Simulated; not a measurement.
# H_O (−1) in a 96-atom cell of SiO2 (P4_2/mnm), part 2 of 2

Wanted: the geometry of H_O at charge −1 in SiO2 (P4_2/mnm), and the states that it brings. We take a cell of 96 host atoms with 1 O taken out and 1 H put in.

Plane-wave PAW DFT, r2SCAN; relaxation and single points of a defect supercell at fixed charge in a uniform background.

So far. Step 2 (Relaxing the atoms, r2SCAN): Among the atoms that came to bonding distance: Si28–H81 1.39 Å (from 1.81); Si85–Si74 2.36 Å (from 2.67).

## (3) Single point on the relaxed structure

Level of this step: plane-wave PAW DFT, r2SCAN; single point of a charged defect supercell on the structure relaxed with r2SCAN; PAW set soft_1.

The relaxed structure is kept and the sampling changed to a 2×2×2 shifted mesh. This run also reports how far each state near the gap is spread.

The sampling is now a 2×2×2 shifted mesh.

qm1.point/input.yaml reads:

```yaml
crystal:
  checkpoint: "../qm1.relax.run"
  host: checkpoint
total_charge: -1
basis:
  ecutwfc: 500
  xc_grid: 2
hamiltonian:
  xc: r2scan
  pseudopotentials: { kind: paw, paw: { folder: soft_1 } }
kpoints:
  mp_grid: { grid: [2, 2, 2], shift: [0.5, 0.5, 0.5] }
scf:
  occupations: { method: fermi_dirac, width: 0.01 }
  max_iter: 60
output:
  forces: true
  eigenvalues: true
  charged_corrections:
    epsilon: [3.41, 3.41, 3.58]
    static_epsilon: [11.6, 11.6, 9.01]
    defect_position: [0.528052, 0.721948, 0.375]
  eigenstates: { localisation: true }
  populations: true
  band_densities: [{ bands: [v1, v1] }, { bands: [c1, c1] }]
  write_density: true
  write_potential: true
  volumetric_format: npy
checkpoint:
  read: "../qm1.relax.run"
  write: "../qm1.point.run"
  compress: false
  write_wavefunctions: false
  write_every: 100000
```

Launch:

```console
> dft run input.yaml --threads 8 --pin off --max-ram 22609MiB --backend cpu --events-out ev --progress --plain --runs-dir out
```

Numbers of over 12 decimals in the logs are rounded to 6 here.

The program printed:

```text
[...]
crystal.checkpoint: the structure is that of <dir>, a `relax` run, at its step 10: its result, under r2scan at a charge of -1 e; 96 atoms read, 0 with a starting moment; crystal.structure_sha256 for this input is
[...]
Crystal: 96 atoms, lattice volume = 747.688 Å³
Basis set: ecut = 500 eV, 18959 PW (Γ), exchange–correlation on 150×150×180 points (8 copies of the dense FFT grid, shifted against one another)
Bands: 350, of which v1, the nominal top of the filled ones, is band 254 counted from 1 (253 counted from 0)
Symmetry: 1 space group operations
[...]
k-points: 4 of 8 (time reversal used)
[...]
Stability of the state it starts from, as read at its close in the unpolarized treatment: not read negative (Ritz values of 1 − χ₀K, real part plus size of imaginary part, from 0.84 to 1.2, by its mixing steps under no symmetry)
[...]
SCF iter   5: F=-56377.606781 eV  HF=-56377.606781 eV  |F-HF|=4.41e-8  |Δ(HF+E_count)|=   1.71e-7  Δρ=3.89e-6  dr2=7.17e-8  dr2_τ=1.09e-8  ethr=1.97e-11  ⟨swp⟩=24.8  Hψ=12631  notcnv=0
SCF 1 converged in 5 iterations: F = -56377.606781 eV  dr2 = 7.17e-8
[...]
SCF converged after 5 iterations
Free energy (F): -56377.606781 eV
[...]
Internal energy: -56377.606781 eV  (E = F + TS)
E sigma→0 (E₀):  -56377.606781 eV
Fermi energy:    14.846077 eV
[...]
--- Forces (eV/Å), atoms counted from 1 ---
  atom   1  Si    -0.00081045     0.00091107     0.00454434
  atom   2  Si     0.00000253    -0.00063864    -0.00071455
  [... 25 atoms left out ...]
  atom  28  Si     0.00911968    -0.01116306     0.00023070
  [... 45 atoms left out ...]
  atom  74  Si     0.00874002    -0.01302799    -0.01116042
  [... 3 atoms left out ...]
  atom  78  O     -0.02826914    -0.02102416     0.00025569
  atom  79  O      0.02930060     0.02699477     0.00296665
  atom  80  O     -0.00483678     0.02138597     0.00061878
  atom  81  H     -0.01169742     0.01037374    -0.00256264
  atom  82  O      0.02344753    -0.02204342     0.00063019
  atom  83  O     -0.00632037     0.00764396     0.00252225
  [... 1 atom left out ...]
  atom  85  Si     0.00977060    -0.00757436     0.00499713
  [... 3 atoms left out ...]
  atom  89  O     -0.01728624    -0.00131072    -0.00042574
  [... 7 atoms left out ...]
  max |Σ_I F_I| component: 2.63e-3 eV/Å
[...]
F Makov-Payne    = n/a  (the rows are of the electrons' constant alone; dft place-levels tells what screens the charge)
[...]
--- Band table (eV) ---
[...]
[... further k-points left out ...]
--- Löwdin populations: 96 sites ---
  site symbol       q [e]
     0     Si      2.3573
     1     Si      2.3411
  [... 25 atoms left out ...]
    27     Si      2.6117
  [... 45 atoms left out ...]
    73     Si      2.7013
  [... 3 atoms left out ...]
    77      O      6.7328
    78      O      6.7328
    79      O      6.7329
    80      H      1.1795
    81      O      6.7409
    82      O      6.7604
  [... 1 atom left out ...]
    84     Si      2.7018
  [... 3 atoms left out ...]
    88      O      6.7329
  [... 7 atoms left out ...]
  spilling = 0.012040 (of n_electrons = 508.000000)
--- Band densities, each state counted as filled ---
  window                                       electrons  max residual (eV)  cut levels
  bands: [v1, v1]                               2.000000             2.2e-9           0
  bands: [c1, c1]                               2.000000             3.3e-4           0
```

Wall time 82 s (8 threads of Arm Neoverse V2, shared host); peak memory 6.1 GiB; 11 min of CPU time.

Reading the cycles: dr2 is the Hartree energy of the density residual (eV), the measure of convergence; HF is the Harris–Foulkes estimate of the energy, which meets the free energy F at convergence.

Under r2SCAN at a 2×2×2 shifted mesh the largest force component on this structure is 0.04 eV/Å.

States next to the filling edge at the first k-point, on the run's own zero (eigenstates.tsv). The participation number counts the atoms that a state is spread over, of 96; bands count from 0.

```csv
spin,band,energy (eV),occupation,participation,largest share on,share
both,248,9.081,2.00,52.2,O82,0.03
both,249,9.182,2.00,39.9,O83,0.07
both,250,9.246,2.00,30.5,O44,0.08
both,251,9.374,2.00,38.4,H81,0.06
both,252,9.852,2.00,63.6,O31,0.02
both,253,13.191,2.00,8.2,H81,0.21
both,254,16.500,0.00,11.7,Si74,0.18
both,255,17.016,0.00,78.0,Si74,0.04
both,256,18.002,0.00,75.6,Si4,0.03
both,257,18.266,0.00,63.1,Si4,0.04
both,258,18.330,0.00,57.7,Si14,0.05
```

Under r2SCAN at the first k-point of a 2×2×2 shifted mesh, the highest filled state is spread over 8 of 96 atoms, and the lowest empty one, 3.31 eV above it, is spread over 12 of 96 atoms.

Valence electrons by atom (Löwdin), nearest atoms first, with the excess over far atoms of the same element, which can also hold differences between inequivalent host sites (the log counts sites from 0):

```csv
atom,distance from the centre (Å),electrons,excess
H81,0.57,1.179,-
Si74,1.69,2.701,0.354
Si85,1.70,2.702,0.355
Si28,1.96,2.612,0.264
O78,2.52,6.733,-0.006
O80,2.53,6.733,-0.006
O89,2.53,6.733,-0.006
O79,2.53,6.733,-0.006
```

Smooth density of the highest filled band in the ab plane at fractional z = 0.375, through the centre, with atoms of Si and O and H within 0.45 Å of it.

Ten steps, logarithmic in the rise over the least value, from '0' (0.00 Å⁻³) to '9' (0.42 Å⁻³), each cell a mean:
```
0000000000004652000000000000
0000000012212232000000000000
0000000002456520000000000000
0000000102689852000010121000
0000122442689973010243222100
1100133562478972354256221000
2210121241135534777434200001
1000000000000157898631100000
0000000000000368998630000000
0000000000000257887432100000
0000000000002324663697200000
0000000000003662212798420011
1000000000011343001347753112
0000000000022210000004664201
0000000000012210000002443100
0000000000000100000000111100
0000000000000000000002100000
0000000000000011000001200000
0000000000000021000000000000
0000000000000011000000000000
0000000000000000000000000000
0000000000001210000000000000
0000000000001321000000000000
0000000000002420000000000000
```
Columns run along a (9.9 Å), rows up along b (9.9 Å). Atoms in or near the plane, at fractional coordinates: Si at (0.38, 0.38), O at (0.25, 0.25), O at (0.00, 0.00), O at (0.03, 0.22), O at (0.22, 0.03), Si at (0.36, 0.89), O at (0.24, 0.75), O at (0.01, 0.49), O at (0.03, 0.72), O at (0.22, 0.53), Si at (0.88, 0.36), O at (0.75, 0.24), O at (0.50, 0.01), O at (0.53, 0.22) and more.

Smooth density of the lowest empty band in the ab plane at fractional z = 0.375, through the centre, with atoms of Si and O and H within 0.45 Å of it.

Ten steps, logarithmic in the rise over the least value, from '0' (0.00 Å⁻³) to '9' (0.11 Å⁻³), each cell a mean:
```
1000000000001442000010000012
0000000000000120000000111100
0000000000012222210001222110
0000110000102355542132243210
1000122220221256775377344320
4200122441244336898589723311
4310110230256644799768621102
1211110000257876478863210000
0000100000246899746653100000
0000000000014799862331000000
0000012200014567763036420000
0000012200027995552478742012
1100001001223786220476332012
0000000011234232000144201000
0000000011234420000012210000
0000000001123320000000000000
0000000110011100000012100000
0000000110000232000002200000
1210000000000243100001100000
1110000000000012100000000000
0000000000000001100000000000
0000000000011111100000000000
0000022000002210000111000000
0000011000001320000222000001
```
Columns run along a (9.9 Å), rows up along b (9.9 Å). Atoms in or near the plane, at fractional coordinates: Si at (0.38, 0.38), O at (0.25, 0.25), O at (0.00, 0.00), O at (0.03, 0.22), O at (0.22, 0.03), Si at (0.36, 0.89), O at (0.24, 0.75), O at (0.01, 0.49), O at (0.03, 0.72), O at (0.22, 0.53), Si at (0.88, 0.36), O at (0.75, 0.24), O at (0.50, 0.01), O at (0.53, 0.22) and more.

Electrostatic potential energy in the ab plane at fractional z = 0.375, through the centre, with atoms of Si and O and H within 0.45 Å of it. With pseudopotentials it is smooth inside the atoms' cores, unlike the true potential.

Ten even steps from '0' (-29 eV) to '9' (16 eV), each cell a mean:
```
0489974454464115999633666630
4799998721225668999997411254
8999999723623899999998315327
8999997652224899999987513216
7899962146556579999831353246
1278861017987259998720058773
0037775348999889987753379983
2137777899999999987677899997
7678778899999998887678999999
8777744799999987778778999999
7777500279997677667413799986
1588710058983026778300289941
0389974366563004899720267740
3599999841124447999986521254
8999999841532689999998514326
8999998752321689999998623414
6899983135324668999852352125
1268872005877302688730047663
0027775337998400277752159984
2127777889999831377777799997
8678878899999987787788999999
8777744799999887777458999999
7777400289995467775003899976
1688610058872016886100589830
```
Columns run along a (9.9 Å; values clipped at the 3rd and 97th percentile), rows up along b (9.9 Å). Atoms in or near the plane, at fractional coordinates: Si at (0.38, 0.38), O at (0.25, 0.25), O at (0.00, 0.00), O at (0.03, 0.22), O at (0.22, 0.03), Si at (0.36, 0.89), O at (0.24, 0.75), O at (0.01, 0.49), O at (0.03, 0.72), O at (0.22, 0.53), Si at (0.88, 0.36), O at (0.75, 0.24), O at (0.50, 0.01), O at (0.53, 0.22) and more.

## (4) Results

```json
{"charge": "−1", "total moment": "none, the run has no spin polarisation", "energy gained in the first finished relaxation of this state as set up": "5.79 eV, from the randomly displaced start", "largest displacement from the ideal sites": "0.57 Å", "neighbours of H81": "Si 1.39, Si 2.14, Si 2.14, O 2.26, O 2.26, O 2.26, O 2.26 Å", "correction by place-levels, image charge and alignment (r2SCAN)": "0.29 eV", "move of H81 off its site": "0.57 Å", "highest filled state at the first k-point": "spread over 8 of 96 atoms", "lowest empty state at the first k-point": "3.31 eV above it, spread over 12 of 96 atoms"}
```

In words: At charge −1 the cell relaxes by 5.79 eV from its start (a figure that depends in part on that start) in its first finished relaxation; after the last one (r2SCAN) atoms stand up to 0.57 Å from the ideal sites; at the first k-point the highest filled state is spread over 8 of 96 atoms and the lowest empty one lies 3.31 eV above it. place-levels (r2SCAN) holds charge −1 at 0 μB, and puts (0/−1) at 4.25 eV (no change of the lowest state) above the valence top, with a gap of 6.53 eV. The energy fell by 5.793 eV from the randomly displaced start; against the sites as typed, H81 ends farthest off, by 0.57 Å, once the mean shift is taken out. Against a neutral run at the same places, place-levels reads the difference in charge as narrow (0.91 Å where it is widest against the cell, wide from 1.37 Å); the carrier so read can be that of either run. Keep in mind: r2SCAN makes the gap too small and tends to spread out bound carriers.

[Logs are printed without paths, hosts, clocks, repeated set-up lines and the standing remarks that a program may print on its own settings, such as how far it seeks lower states.]

[Hosts, paths, dates, database ids (printed as entryN), source tags and the programs' standing remarks are cut or masked in the printed files.]

[A defect's name tells the site on which it was built; relaxed atoms can leave that site.]

[For some hosts the program warned that the k-mesh of the response run may be too coarse for force constants and the static dielectric constant; such warnings are not shown here.]
